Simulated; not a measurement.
# Charge state +1 of V_C (site 1) in SiC (P6_3mc), part 2 of 2

One charge state (+1) of a vacancy in SiC (P6_3mc), run in a cell of 108 host atoms with 1 C taken out.

Plane-wave PAW DFT, r2SCAN; relaxation and single points of a defect supercell at fixed charge in a uniform background.

So far: Starting point; Geometry, r2SCAN.

### 3. Single point on the relaxed structure

Level of this step: plane-wave PAW DFT, r2SCAN; single point of a charged defect supercell on the structure relaxed with r2SCAN; PAW set soft_1.

Defect states can disperse in a cell of this size, so the energy is taken again at a 2×2×2 shifted mesh, on the relaxed structure. This run also reports how far each state near the gap is spread, and the spin density at the nuclei.

The sampling is now a 2×2×2 shifted mesh.

The input, qp1_M1.point/input.yaml:

```yaml
crystal:
  checkpoint: "../qp1_M1.relax.run"
  host: checkpoint
total_charge: 1
basis:
  ecutwfc: 500
  xc_grid: 2
hamiltonian:
  xc: r2scan
  pseudopotentials: { kind: paw, paw: { folder: soft_1 } }
kpoints:
  mp_grid: { grid: [2, 2, 2], shift: [0.5, 0.5, 0.5] }
magnetization:
  spin_polarized: true
  initial_magnetization: 1
  spin_locking: { lock_magnetization: hard }
scf:
  occupations: { method: fermi_dirac, width: 0.01 }
  max_iter: 100
output:
  forces: true
  eigenvalues: true
  charged_corrections:
    epsilon: [7.09, 7.09, 7.35]
    static_epsilon: [10.43, 10.43, 10.95]
    defect_position: [0.555556, 0.444444, 0.541528]
  eigenstates: { localisation: true }
  populations: true
  efg: {}
checkpoint:
  read: "../qp1_M1.relax.run"
  write: "../qp1_M1.point.run"
  compress: false
  write_wavefunctions: false
  write_every: 100000
```

Launch:

```
> dft run input.yaml --threads 8 --pin off --max-ram 15073MiB --backend cpu --events-out ev --progress --plain --runs-dir out
```

Numbers of over 12 decimals in the logs are rounded to 6 here.

The program printed:

```text
[...]
crystal.checkpoint: the structure is that of <dir>, a `relax` run, at its step 7: its result, under r2scan at a charge of 1 e; 107 atoms read, 0 with a starting moment; crystal.structure_sha256 for this input is
[...]
Crystal: 107 atoms, lattice volume = 1018.630 Å³
Basis set: ecut = 500 eV, 25889 PW (Γ), exchange–correlation on 144×144×216 points (8 copies of the dense FFT grid, shifted against one another)
Bands: 321, of which v1, the nominal top of the filled ones, is band 214 counted from 1 (213 counted from 0)
Symmetry: 1 space group operations
[...]
k-points: 4 of 8 (time reversal used)
[...]
Stability of the state it starts from, as read at its close in the collinear treatment: not read, because the mixer in use, unlike msr1, does not test its closes by its own steps (another_mixer); its run was given moments
Starting moments: Σ|m| = 1 μB on 107 of 107 sites; this step starts from the density that it was given
[...]
SCF iter  12: F=-47880.746473 eV  HF=-47880.746473 eV  |F-HF|=3.78e-10  |Δ(HF+E_count)|=   1.17e-8  Δρ=4.73e-7 (↑4.73e-7 ↓4.55e-7)  dr2=6.75e-9  dr2_τ=3.10e-11  dr2_m=2.23e-10  M=1.000 μB ∫|m|=1.150 μB  ethr=4.60e-12  ⟨swp⟩=3.9  Hψ=6208  notcnv=0
SCF 1 converged in 12 iterations: F = -47880.746473 eV  dr2 = 6.75e-9
[...]
this state was not tested for a lower state beside it, because the mixer in use, unlike msr1, does not test its closes by its own steps (another_mixer; see scf.mixing.algorithm and scf.lower_state_search)
SCF converged after 12 iterations
Magnetization: 1.0000 μB (214.0000 up, 213.0000 down)
Absolute magnetization: 1.1535 μB (∫|ρ↑−ρ↓|, with the PAW one-centre terms)
[...]
Per-site moments (μB) at R_I (Å): [(3.0028775480448957e-5, 0.752076), (0.000927734, 0.752042), (1.894095822628658e-5, 0.751483), [... 104 left out ...]
Free energy (F): -47880.746473 eV
[...]
Internal energy: -47880.746473 eV  (E = F + TS)
E sigma→0 (E₀):  -47880.746473 eV
Fermi energy:    12.157358 (↑ 12.225591, ↓ 11.443603) eV
[...]
--- Forces (eV/Å), atoms counted from 1 ---
  atom   1  Si     0.06448700    -0.02093192     0.06360172
  atom   2  Si    -0.01498554     0.04614511    -0.00383183
  [... 20 atoms left out ...]
  atom  23  C      0.02446337    -0.04444664    -0.04044424
  [... 21 atoms left out ...]
  atom  45  C     -0.04300986    -0.00217922    -0.05255051
  [... 5 atoms left out ...]
  atom  51  Si    -0.12960716     0.20665418     0.17029238
  [... 1 atom left out ...]
  atom  53  Si     0.02955447     0.18010626    -0.22931200
  [... 3 atoms left out ...]
  atom  57  C     -0.11754668     0.01786259     0.11118970
  [... 30 atoms left out ...]
  atom  88  Si    -0.03646070    -0.12668100    -0.25818905
  [... 2 atoms left out ...]
  atom  91  C      0.19169768    -0.08969150    -0.14900958
  [... 2 atoms left out ...]
  atom  94  C     -0.00565539     0.04808140    -0.00184155
  [... 5 atoms left out ...]
  atom 100  Si    -0.28462731    -0.05672179    -0.00693928
  [... 2 atoms left out ...]
  atom 103  C      0.08072688    -0.00705082     0.01377980
  [... 4 atoms left out ...]
  max |Σ_I F_I| component: 7.46e-3 eV/Å
--- PAW observables at the nuclei: V_zz in 10²¹ V/m², potentials from the cell's mean, atoms counted from 1 ---
  [... 44 lines on atoms farther from the defect left out ...]
  atom  23  C  V_zz =    +1.394331   η = 0.1944   by run symmetry: allowed
            electrostatic potential = -419.801984 V   contact ρ = 865.611818 e/Å³   contact ρ_s (e/Å³): all electrons +0.007491, valence +0.009982
  [... 42 lines on atoms farther from the defect left out ...]
  atom  45  C  V_zz =    +1.247984   η = 0.1323   by run symmetry: allowed
[...]
atom  51  Si V_zz =    +6.143312   η = 0.2292   by run symmetry: allowed
[...]
atom  53  Si V_zz =    +5.621699   η = 0.3521   by run symmetry: allowed
[...]
atom  57  C  V_zz =    +0.765163   η = 0.2443   by run symmetry: allowed
[...]
atom  88  Si V_zz =    +6.353380   η = 0.2459   by run symmetry: allowed
[...]
atom  91  C  V_zz =    +0.870656   η = 0.1065   by run symmetry: allowed
[...]
atom  94  C  V_zz =    +1.385793   η = 0.1368   by run symmetry: allowed
[...]
atom 100  Si V_zz =    +5.558166   η = 0.2224   by run symmetry: allowed
[...]
atom 103  C  V_zz =    +1.290798   η = 0.0573   by run symmetry: allowed
[...]
F Makov-Payne    = n/a  (the rows are of the electrons' constant alone; dft place-levels tells what screens the charge)
[...]
--- Band table (eV; the first three rows and the last of 8) ---
[...]
[... further k-points left out ...]
--- Löwdin populations: 107 sites ---
  site symbol       q [e]    m [muB]
     0     Si      2.8643     0.0000
     1     Si      2.8644     0.0031
  [... 20 atoms left out ...]
    22      C      4.9867     0.0026
  [... 21 atoms left out ...]
    44      C      4.9881     0.0056
  [... 5 atoms left out ...]
    50     Si      3.1334     0.1364
  [... 1 atom left out ...]
    52     Si      3.1377     0.2167
  [... 3 atoms left out ...]
    56      C      4.9965     0.0218
  [... 30 atoms left out ...]
    87     Si      3.1231     0.1115
  [... 2 atoms left out ...]
    90      C      5.0081     0.0168
  [... 2 atoms left out ...]
    93      C      4.9876     0.0057
  [... 5 atoms left out ...]
    99     Si      3.1441     0.1844
  [... 2 atoms left out ...]
   102      C      4.9995     0.0018
  [... 4 atoms left out ...]
  spilling = 0.010638 (of n_electrons = 427.000000)
```

Run time: 4 min. Hardware: 8 threads of Arm Neoverse V2, shared host; peak memory 14 GiB; 28 min of CPU time.

In the SCF lines HF is the Harris–Foulkes energy and dr2 the Hartree energy of the density residual, in eV; the loop may stop once dr2 is under the threshold and the program's other checks hold. Hψ counts applications of the Hamiltonian.

Under r2SCAN at a 2×2×2 shifted mesh the largest force component on this structure is 0.28 eV/Å, so it isn't at rest in these settings.

States next to the filling edge at the first k-point, on the run's own zero (eigenstates.tsv). The participation number counts the atoms that a state is spread over, of 107; bands count from 0.

```csv
spin,band,energy (eV),occupation,participation,largest share on,share
down,207,9.780,1.00,68.3,C59,0.03
down,208,9.849,1.00,68.0,C58,0.03
down,209,9.961,1.00,70.2,C10,0.03
down,210,10.033,1.00,68.1,C24,0.04
down,211,10.095,1.00,62.9,C78,0.03
down,212,10.233,1.00,68.5,C36,0.03
down,213,12.392,0.00,11.2,Si53,0.21
down,214,12.774,0.00,12.7,Si88,0.20
down,215,12.905,0.00,13.2,Si51,0.22
down,216,13.487,0.00,98.0,Si51,0.02
down,217,13.563,0.00,98.1,Si53,0.02
up,208,9.834,1.00,66.9,C58,0.03
up,209,9.951,1.00,69.0,C10,0.03
up,210,10.023,1.00,68.1,C24,0.04
up,211,10.089,1.00,62.3,C71,0.03
up,212,10.228,1.00,67.7,C36,0.03
up,213,11.459,1.00,12.5,Si53,0.17
up,214,12.533,0.00,11.5,Si88,0.21
up,215,12.756,0.00,13.3,Si51,0.18
up,216,13.453,0.00,93.5,Si88,0.03
up,217,13.511,0.00,97.1,Si53,0.02
up,218,13.752,0.00,90.2,Si4,0.02
```

Under r2SCAN at the first k-point of a 2×2×2 shifted mesh, the highest filled state is spin up, spread over 12 of 107 atoms, and the lowest empty one, 0.93 eV above it, is spin down, spread over 11 of 107 atoms.

Löwdin populations of the atoms near the centre, and their excess over far atoms of the same element, which can also hold differences between inequivalent host sites (the log counts sites from 0):

```csv
atom,distance from the centre (Å),electrons,excess
Si51,1.79,3.133,0.256
Si88,1.80,3.123,0.246
Si100,1.82,3.144,0.267
Si53,1.86,3.138,0.261
C45,2.89,4.988,-0.038
C103,2.92,5.000,-0.027
C94,2.93,4.988,-0.039
C23,2.95,4.987,-0.040
```

The largest moments in the atoms' spheres: Si53 0.04, Si100 0.04, Si51 0.03, Si88 0.02, C106 0.02, C92 0.02 μB.

Contact couplings A = (2/3) μ0 ge μB gN μN ρs / (2S h), for each element's most abundant magnetic isotope:

```csv
atom,isotope,distance from the centre (Å),contact spin density (e/Å³),A (MHz)
Si53,29Si,1.86,1.49,-196.3
Si100,29Si,1.82,1.29,-169.6
Si51,29Si,1.79,0.894,-117.7
Si88,29Si,1.80,0.781,-102.8
Si5,29Si,4.60,0.283,-37.3
C106,13C,3.01,0.192,32.0
C11,13C,3.01,0.162,27.1
Si76,29Si,4.59,0.201,-26.4
C70,13C,3.00,0.151,25.1
C47,13C,2.98,0.127,21.1
```

From the caveats of place-levels on the r2SCAN run of this state at a 2×2×2 shifted mesh, each cut to its opening words:

- charge +1 (1 μB): it parts from the run at its places by a charge that spreads by about 1.4 Å along one vector (1.3 Å or more is wide), by its potential at epsilon [7.09, 7.09, [...]
- charge +1 (1 μB): the host's ions (past the first shell or, of a walk that freed a part, those that it held) aren't shown at rest: they stand up to 0.090 Å off their sites, 0.93 [...]
- charge +1 (1 μB): flagged: stability check not made

### 4. Summary of results

```json
{"charge": "+1", "total moment": "1.00 μB, locked in the input", "energy gained in the first finished relaxation of this state as set up": "4.44 eV, from the randomly displaced start", "largest displacement from the ideal sites": "0.10 Å", "atoms nearest to the centre": "Si 1.79, Si 1.80, Si 1.82, Si 1.86, C 2.89, C 2.92, C 2.93, C 2.95, C 2.97, C 2.97, C 2.98 Å", "correction by place-levels, image charge and alignment (r2SCAN)": "0.08 eV", "highest filled state at the first k-point": "spin up, spread over 12 of 107 atoms", "lowest empty state at the first k-point": "0.93 eV above it, spin down, spread over 11 of 107 atoms"}
```

What this shows: At charge +1 the cell relaxes by 4.44 eV from its start (a figure that depends in part on that start) in its first finished relaxation; after the last one (r2SCAN) atoms stand up to 0.10 Å from the ideal sites; at the first k-point the highest filled state is spread over 12 of 107 atoms and the lowest empty one lies 0.93 eV above it. place-levels (r2SCAN) holds charge +1 at 1 μB, and puts (+2/+1) at 1.08 eV and (+1/0) at 1.34 eV above the valence top, with a gap of 2.36 eV. The energy fell by 4.439 eV from the randomly displaced start; against the sites as typed, Si51 ends farthest off, by 0.10 Å, once the mean shift is taken out. Against a neutral run at the same places, place-levels reads the difference in charge as wide (1.41 Å where it is widest against the cell, wide from 1.34 Å); the carrier so read can be that of either run. Limits: the images are only 9.0 Å apart; r2SCAN makes the gap too small and tends to spread out bound carriers; force components of up to 0.28 eV/Å remain in a run at the final settings.

[Logs are printed without paths, hosts, clocks, repeated set-up lines and the standing remarks that a program may print on its own settings, such as how far it seeks lower states.]

[Hosts, paths, dates, database ids (printed as entryN), source tags and the programs' standing remarks are cut or masked in the printed files.]

[A defect's name tells the site on which it was built; relaxed atoms can leave that site.]

[For some hosts the program warned that the k-mesh of the response run may be too coarse for force constants and the static dielectric constant; such warnings are not shown here.]
